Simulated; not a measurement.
# V_Al (−1) in a 56-atom cell of SrAl2S4 (Cccm), part 2 of 2

Wanted: the geometry of V_Al at charge −1 in SrAl2S4 (Cccm), and the states that it brings. We take a cell of 56 host atoms with 1 Al taken out.

Plane-wave PAW DFT, PBEsol and LDA; relaxation and single points of a defect supercell at fixed charge in a uniform background.

So far: The structure; Relaxing the atoms, PBEsol.

## 3. Levels and charges at this geometry

Level of this step: plane-wave PAW DFT, PBEsol; single point of a charged defect supercell on the structure relaxed with PBEsol.

The relaxed structure is kept and the sampling changed to a 2×2×2 shifted mesh. This run also reports how far each state near the gap is spread.

The sampling is now a 2×2×2 shifted mesh.

Input file qm1.point/input.yaml:

```yaml
crystal:
  checkpoint: "../qm1.relax.run"
  host: checkpoint
total_charge: -1
basis:
  ecutwfc: 420
  xc_grid: 2
hamiltonian:
  xc: pbesol
kpoints:
  mp_grid: { grid: [2, 2, 2], shift: [0.5, 0.5, 0.5] }
scf:
  occupations: { method: fermi_dirac, width: 0.01 }
  max_iter: 100
output:
  forces: true
  eigenvalues: true
  charged_corrections:
    epsilon: [5.15, 4.65, 4.64]
    static_epsilon: [9.32, 8.46, 7.92]
    defect_position: [0.619155, 0.380845, 0.62021]
  eigenstates: { localisation: true }
  populations: true
  band_densities: [{ bands: [v1, v1] }, { bands: [c1, c1] }]
  write_density: true
  write_potential: true
  volumetric_format: npy
  elf: true
checkpoint:
  read: "../qm1.relax.run"
  write: "../qm1.point.run"
  compress: false
  write_wavefunctions: false
  write_every: 100000
```

Command:

```
dft run input.yaml --threads 8 --pin off --max-ram 22609MiB --backend cpu --events-out ev --progress --plain --runs-dir out
```

Numbers of over 12 decimals in the logs are rounded to 6 here.

Log:

```text
[...]
crystal.checkpoint: the structure is that of <dir>, a `relax` run, at its step 16: its result, under pbesol at a charge of -1 e; 55 atoms read, 0 with a starting moment; crystal.structure_sha256 for this input is
[...]
Crystal: 55 atoms, lattice volume = 1277.713 Å³
Basis set: ecut = 420 eV, 24919 PW (Γ), exchange–correlation on 200×162×160 points (8 copies of the dense FFT grid, shifted against one another)
Bands: 214, of which v1, the nominal top of the filled ones, is band 159 counted from 1 (158 counted from 0)
Symmetry: 1 space group operations
[...]
k-points: 4 of 8 (time reversal used)
[...]
Stability of the state it starts from, as read at its close in the unpolarized treatment: not read negative (Ritz values of 1 − χ₀K, real part plus size of imaginary part, from 1.1 to 1.3, by its mixing steps under no symmetry)
[...]
iter 1 solved again at ethr=3.13e-6 eV; its pass at ethr=3.10e-3 eV (dr2=9.96e-3 eV) is discarded
[...]
SCF iter  10: F=-64193.576891 eV  HF=-64193.576891 eV  |F-HF|=4.64e-8  |Δ(HF+E_count)|=   1.05e-7  Δρ=9.80e-7  dr2=2.24e-8  ethr=3.14e-11  ⟨swp⟩=14.2  Hψ=7055  notcnv=0
SCF 1 converged in 10 iterations: F = -64193.576891 eV  dr2 = 2.24e-8
[...]
SCF converged after 10 iterations
Free energy (F): -64193.576891 eV
[...]
Internal energy: -64193.576249 eV  (E = F + TS)
E sigma→0 (E₀):  -64193.576570 eV
Entropy (-TS):   -0.000643 eV (-0.012 meV/atom)
Fermi energy:    4.812231 eV
[...]
--- Forces (eV/Å), atoms counted from 1 ---
  atom   1  Sr     0.00515122    -0.00487216    -0.01466728
  atom   2  Sr     0.00123446    -0.01236356    -0.00153299
  [... 1 atom left out ...]
  atom   4  Sr     0.00084295     0.00170012    -0.01038123
  [... 3 atoms left out ...]
  atom   8  Sr     0.00360628    -0.00755628     0.01126908
  [... 4 atoms left out ...]
  atom  13  Al    -0.01930763     0.00308455    -0.01255144
  atom  14  Al    -0.00319465     0.00080401     0.00732686
  [... 10 atoms left out ...]
  atom  25  S      0.02521883     0.00200985     0.00432177
  [... 1 atom left out ...]
  atom  27  S      0.03308974     0.00850339    -0.02074487
  [... 2 atoms left out ...]
  atom  30  S     -0.05167554    -0.00978166    -0.00615024
  [... 11 atoms left out ...]
  atom  42  S      0.00010841    -0.00578682     0.00287679
  [... 4 atoms left out ...]
  atom  47  S      0.01602344     0.01393363     0.02833271
  [... 5 atoms left out ...]
  atom  53  S      0.00111764    -0.00416348     0.01113759
  [... 2 atoms left out ...]
  max |Σ_I F_I| component: 1.76e-5 eV/Å
[...]
F Makov-Payne    = n/a  (the rows are of the electrons' constant alone; dft place-levels tells what screens the charge)
[...]
--- Band table (eV) ---
[...]
[... further k-points left out ...]
--- Löwdin populations: 55 sites ---
  site symbol       q [e]
     0     Sr      8.3257
     1     Sr      8.3301
  [... 1 atom left out ...]
     3     Sr      8.3409
  [... 3 atoms left out ...]
     7     Sr      8.3397
  [... 4 atoms left out ...]
    12     Al      2.5058
    13     Al      2.5100
  [... 10 atoms left out ...]
    24      S      6.5813
  [... 1 atom left out ...]
    26      S      6.6778
  [... 2 atoms left out ...]
    29      S      6.5677
  [... 11 atoms left out ...]
    41      S      6.5680
  [... 4 atoms left out ...]
    46      S      6.5758
  [... 5 atoms left out ...]
    52      S      6.4949
  [... 2 atoms left out ...]
  spilling = 0.012473 (of n_electrons = 318.000000)
--- Band densities, each state counted as filled ---
  window                                       electrons  max residual (eV)  cut levels
  bands: [v1, v1]                               2.000000             1.9e-9           0
  bands: [c1, c1]                               2.000000             5.2e-6           0
```

Elapsed: 61 s, on 8 threads of Arm Neoverse V2, shared host; peak memory 4.8 GiB; 6.5 min of CPU time.

Under PBEsol at a 2×2×2 shifted mesh the largest force component on this structure is 0.05 eV/Å.

From eigenstates.tsv, first k-point; energies on the run's zero. The participation number counts the atoms that a state is spread over, of 55; bands count from 0.

| spin | band | energy (eV) | occupation | participation | largest share on | share |
| --- | --- | --- | --- | --- | --- | --- |
| both | 153 | 4.085 | 2.00 | 32.2 | S33 | 0.05 |
| both | 154 | 4.098 | 2.00 | 23.4 | S27 | 0.12 |
| both | 155 | 4.167 | 2.00 | 18.1 | S27 | 0.13 |
| both | 156 | 4.228 | 2.00 | 12.7 | S30 | 0.22 |
| both | 157 | 4.564 | 2.00 | 6.9 | S30 | 0.28 |
| both | 158 | 4.755 | 1.99 | 6.1 | S27 | 0.32 |
| both | 159 | 4.882 | 0.00 | 6.0 | S53 | 0.27 |
| both | 160 | 8.266 | 0.00 | 39.3 | Sr5 | 0.07 |
| both | 161 | 8.335 | 0.00 | 44.4 | Sr1 | 0.05 |
| both | 162 | 8.346 | 0.00 | 40.6 | Al19 | 0.05 |
| both | 163 | 8.472 | 0.00 | 43.8 | Sr2 | 0.04 |

Under PBEsol at the first k-point of a 2×2×2 shifted mesh, the highest filled state is spread over 6 of 55 atoms, and the lowest empty one, 0.13 eV above it, is spread over 6 of 55 atoms.

Löwdin populations of the atoms near the centre, and their excess over far atoms of the same element, which can also hold differences between inequivalent host sites (the log counts sites from 0):

| atom | distance from the centre (Å) | electrons | excess |
| --- | --- | --- | --- |
| S53 | 1.95 | 6.495 | -0.073 |
| S30 | 2.09 | 6.568 | 0.000 |
| S47 | 2.35 | 6.576 | 0.008 |
| S27 | 2.64 | 6.678 | 0.110 |
| Al14 | 2.92 | 2.510 | 0.048 |
| Al13 | 2.93 | 2.506 | 0.044 |
| Sr8 | 3.58 | 8.340 | 0.013 |
| Sr4 | 3.61 | 8.341 | 0.014 |

Smooth density of the highest filled band in the ac plane at fractional y = 0.381, through the centre, with atoms of Sr and Al and S within 0.45 Å of it.

Ten steps, logarithmic in the rise over the least value, from '0' (0.000 Å⁻³) to '9' (0.066 Å⁻³), each cell a mean:
```
01222222000122210000000112211000000000000
00111233200234543100000122210000000000000
00000023310135677412210012321000000001110
00000002210135689844542001121000000000011
00000000000013579975875200011000000000000
00000000000001357765997410111000000000000
00000000000000123443798620233210000000000
00000000000000001111467630344432100011000
00000000000000000000245541145544320012100
00000000000000000000135654124454321001110
00000000000000000000024787631234321000000
00000000000000000001122589974112221000000
00000000000000001000234458997520010000000
00000011000000012210135676688641000000000
00000011100000002442013578754542100001000
00000000100000122344201356764211100000000
00000000000000123333320023555310000000000
10000000000000012332210001233321000000011
11000000000000000122100000001111000000000
00000000000000000000000000000000000000000
00000000000000000000000000000000000000000
00000000000000000000000000000000000001000
11100000000000000000000111100000000000000
11221110000011000000000112210000000000000
```
Columns run along a (14.7 Å), rows up along c (11.9 Å). Atoms in or near the plane, at fractional coordinates: Sr at (0.87, 0.14), Sr at (0.87, 0.62), Al at (0.62, 0.12), Al at (0.13, 0.13), Al at (0.13, 0.63), S at (0.16, 0.43), S at (0.16, 0.93), S at (0.92, 0.33), S at (0.91, 0.84), S at (0.42, 0.34), S at (0.44, 0.79).

Smooth density of the lowest empty band in the ac plane at fractional y = 0.381, through the centre, with atoms of Sr and Al and S within 0.45 Å of it.

Ten even steps from '0' (0.00 Å⁻³) to '9' (0.15 Å⁻³), each cell a mean:
```
00000000000000000000000000000000000000000
00000000000001122100000000000000000000000
00000000000001246520000000000000000000000
00000000000000148951000000000000000000000
00000000000000013530000000000000000000000
00000000000000000002542000000000000000000
00000000000000000003784100000000000000000
00000000000000000000243100000000000000000
00000000000000000000000000000000000000000
00000000000000000000000000000000000000000
00000000000000000000000111000000000000000
00000000000000000000000144310000000000000
00000000000000000000000013321000000000000
00000000000000000000000000000000000000000
00000000000000000000000001210000000000000
00000000000000000000000000121100000000000
00000000000000000000000000001100000000000
00000000000000000000000000000000000000000
00000000000000000000000000000000000000000
00000000000000000000000000000000000000000
00000000000000000000000000000000000000000
00000000000000000000000000000000000000000
00000000000000000000000000000000000000000
00000000000000000000000000000000000000000
```
Columns run along a (14.7 Å), rows up along c (11.9 Å). Atoms in or near the plane, at fractional coordinates: Sr at (0.87, 0.14), Sr at (0.87, 0.62), Al at (0.62, 0.12), Al at (0.13, 0.13), Al at (0.13, 0.63), S at (0.16, 0.43), S at (0.16, 0.93), S at (0.92, 0.33), S at (0.91, 0.84), S at (0.42, 0.34), S at (0.44, 0.79).

Electrostatic potential energy in the ac plane at fractional y = 0.381, through the centre, with atoms of Sr and Al and S within 0.45 Å of it. With pseudopotentials it is smooth inside the atoms' cores, unlike the true potential.

Ten even steps from '0' (-34 eV) to '9' (11 eV), each cell a mean:
```
99840037899999999999999742368999999999889
99961003799999999999999861026899999878899
99997312589999988889999986324799999732379
99999876789999986336899999877899999830015
68999999999999996200489999999999999973001
67888999999999999610058999999988888898533
77656789999999999975358999999987544688988
87555568999999999999888999999987300037899
98656755899999999999999999999998510002689
99865554689999999999999999999999851000378
99887655689999999999999999999999987311378
98755678889999999999999867899999999876678
99730037899999999999999842479999999998889
99961003799999987899999973247999999888899
99997312689999852258999998657899999843479
89999877789999961002799999988999999840015
68999999999999996100389999999999899973000
57888999999999999743478899999988777888522
77656789999999999998876667899987522478887
87545568999999999999986455689987400015899
98656755799999999999987567557998720000589
99865664689999999999998656656899873000268
99887655689999999999999875545789988632468
98865677889999999999999877777899999887778
```
Columns run along a (14.7 Å; values clipped at the 3rd and 97th percentile), rows up along c (11.9 Å). Atoms in or near the plane, at fractional coordinates: Sr at (0.87, 0.14), Sr at (0.87, 0.62), Al at (0.62, 0.12), Al at (0.13, 0.13), Al at (0.13, 0.63), S at (0.16, 0.43), S at (0.16, 0.93), S at (0.92, 0.33), S at (0.91, 0.84), S at (0.42, 0.34), S at (0.44, 0.79).

## 4. Single point, LDA

LDA on the same structure is run to see how far the result rests on the functional, though not on the errors that semilocal functionals share; the sampling changes too, to one point at (¼, ¼, ¼), so differences hold both changes. This run also reports how far each state near the gap is spread.

The sampling is now one point at (¼, ¼, ¼).

qm1.lda/input.yaml, as its differences from qm1.point/input.yaml of step 3:

```diff
@@ -8,5 +8,5 @@
 hamiltonian:
-  xc: pbesol
+  xc: lda
 kpoints:
-  mp_grid: { grid: [2, 2, 2], shift: [0.5, 0.5, 0.5] }
+  mp_grid: { grid: [1, 1, 1], shift: [0.25, 0.25, 0.25] }
 scf:
@@ -27,6 +27,4 @@
   volumetric_format: npy
-  elf: true
 checkpoint:
-  read: "../qm1.relax.run"
-  write: "../qm1.point.run"
+  write: "../qm1.lda.run"
   compress: false
```

Log:

```text
[...]
Crystal: 55 atoms, lattice volume = 1277.713 Å³
Basis set: ecut = 420 eV, 24919 PW (Γ), exchange–correlation on 200×162×160 points (8 copies of the dense FFT grid, shifted against one another)
Bands: 214, of which v1, the nominal top of the filled ones, is band 159 counted from 1 (158 counted from 0)
Symmetry: 1 space group operations
[...]
k-points: 1
[...]
SCF iter   1: F=—  HF=-63145.213131 eV  |F-HF|=—  |Δ(HF+E_count)|=         —  Δρ=7.12e-3  dr2=1.44e0  ethr=1.77e-3  ⟨swp⟩=8.0  Hψ=1115  notcnv=0  defer=31
[...]
SCF iter  16: F=-63144.891991 eV  HF=-63144.891991 eV  |F-HF|=6.90e-8  |Δ(HF+E_count)|=   1.51e-9  Δρ=1.37e-6  dr2=8.02e-8  ethr=3.14e-11  ⟨swp⟩=22.0  Hψ=1990  notcnv=0
SCF 1 converged in 16 iterations: F = -63144.891991 eV  dr2 = 8.02e-8
[...]
SCF converged after 16 iterations
Free energy (F): -63144.891991 eV
[...]
[... 2 atoms left out ...]
  max |Σ_I F_I| component: 1.56e-5 eV/Å
[...]
--- Band table (eV) ---
[...]
--- Löwdin populations: 55 sites ---
  site symbol       q [e]
     0     Sr      8.3285
     1     Sr      8.3328
  [... 1 atom left out ...]
     3     Sr      8.3445
[...]
7     Sr      8.3434
[...]
12     Al      2.5154
    13     Al      2.5202
[...]
24      S      6.5733
  [... 1 atom left out ...]
    26      S      6.6692
[...]
29      S      6.5618
  [... 11 atoms left out ...]
    41      S      6.5595
  [... 4 atoms left out ...]
    46      S      6.5725
  [... 5 atoms left out ...]
    52      S      6.4916
  [... 2 atoms left out ...]
  spilling = 0.012635 (of n_electrons = 318.000000)
--- Band densities, each state counted as filled ---
  window                                       electrons  max residual (eV)  cut levels
  bands: [v1, v1]                               2.000000             2.7e-9           0
  bands: [c1, c1]                               2.000000             3.5e-7           0
[key lines of the parts left out:]
Fermi energy:    4.667660 eV
```

Wall time 23 s (8 threads); peak memory 1.7 GiB; 1.8 min of CPU time.

Under LDA at one point at (¼, ¼, ¼) the largest force component on this structure is 0.14 eV/Å, so it isn't at rest in these settings.

Under LDA at one point at (¼, ¼, ¼), the highest filled state is spread over 6 of 55 atoms, and the lowest empty one, 0.12 eV above it, is spread over 6 of 55 atoms.

Smooth density of the highest filled band in the ac plane at fractional y = 0.381, through the centre, with atoms of Sr and Al and S within 0.45 Å of it.

Ten even steps from '0' (0.000 Å⁻³) to '9' (0.066 Å⁻³), each cell a mean:
```
00000000000000000000000000000000000000000
00000000000000100000000000000000000000000
00000000000001232100000000000000000000000
00000000000000257400100000000000000000000
00000000000000136612531000000000000000000
00000000000000002212994000000000000000000
00000000000000000000596200000000000000000
00000000000000000000133200000000000000000
00000000000000000000001100000000000000000
00000000000000000000000110000000000000000
00000000000000000000000122100000000000000
00000000000000000000000024420000000000000
00000000000000000000001102552000000000000
00000000000000000000001232133100000000000
00000000000000000110000123200000000000000
00000000000000000011000001210000000000000
00000000000000000000000000000000000000000
00000000000000000000000000000000000000000
00000000000000000000000000000000000000000
00000000000000000000000000000000000000000
00000000000000000000000000000000000000000
00000000000000000000000000000000000000000
00000000000000000000000000000000000000000
00000000000000000000000000000000000000000
```
Columns run along a (14.7 Å), rows up along c (11.9 Å). Atoms in or near the plane, at fractional coordinates: Sr at (0.87, 0.14), Sr at (0.87, 0.62), Al at (0.62, 0.12), Al at (0.13, 0.13), Al at (0.13, 0.63), S at (0.16, 0.43), S at (0.16, 0.93), S at (0.92, 0.33), S at (0.91, 0.84), S at (0.42, 0.34), S at (0.44, 0.79).

From the caveats of place-levels on the PBEsol run of this state at a 2×2×2 shifted mesh, each cut to its opening words:

- charge −1: it parts from the run at its places by a charge that spreads by about 2.4 Å along one vector (1.6 Å or more is wide), by its potential at epsilon [5.15, 4.65, [...]
- charge −1: its displacements don't fall off away from the defect: farther atoms stand 0.027 Å off the host's places

## 5. What came out

```json
{"charge": "−1", "total moment": "none, the run has no spin polarisation", "energy over the lowest state of this charge, uncorrected": "0.25 eV", "energy gained in the first finished relaxation of this state as set up": "0.81 eV, from the randomly displaced start", "largest displacement from the ideal sites (PBEsol)": "0.39 Å", "atoms nearest to the centre (PBEsol)": "S 1.95, S 2.09, S 2.35, S 2.64, Al 2.92, Al 2.93 Å", "highest filled state at the first k-point (PBEsol, 2×2×2 shifted mesh)": "spread over 6 of 55 atoms", "lowest empty state at the first k-point (PBEsol, 2×2×2 shifted mesh)": "0.13 eV above it, spread over 6 of 55 atoms", "highest filled state at the first k-point (LDA, one point at (¼, ¼, ¼))": "spread over 6 of 55 atoms", "lowest empty state at the first k-point (LDA, one point at (¼, ¼, ¼))": "0.12 eV above it, spread over 6 of 55 atoms"}
```

What this shows: At charge −1 the cell relaxes by 0.81 eV from its start (a figure that depends in part on that start) in its first finished relaxation; after the last one (PBEsol) atoms stand up to 0.39 Å from the ideal sites; at the first k-point (PBEsol, 2×2×2 shifted mesh) the highest filled state is spread over 6 of 55 atoms and the lowest empty one lies 0.13 eV above it. place-levels (PBEsol) holds charge −1 at 2 μB (lowest) and 0 μB (0.24 eV over the lowest), and puts (0/−1) at 1.59 eV (no change of the lowest state) and (−1/−2) at 1.31 eV (no change of the lowest state) above the valence top, with a gap of 3.80 eV. Another run of this charge, with another spin or start, lies 0.25 eV lower under PBEsol at a 2×2×2 shifted mesh, so this is not the ground state. The energy fell by 0.807 eV from the randomly displaced start; against the sites as typed, S53 ends farthest off, by 0.39 Å, once the mean shift is taken out. Keep in mind (PBEsol results): PBEsol makes the gap too small and tends to spread out bound carriers.

[Logs are printed without paths, hosts, clocks, repeated set-up lines and the standing remarks that a program may print on its own settings, such as how far it seeks lower states.]

[Hosts, paths, dates, database ids (printed as entryN), source tags and the programs' standing remarks are cut or masked in the printed files.]

[A defect's name tells the site on which it was built; relaxed atoms can leave that site.]

[For some hosts the program warned that the k-mesh of the response run may be too coarse for force constants and the static dielectric constant; such warnings are not shown here.]
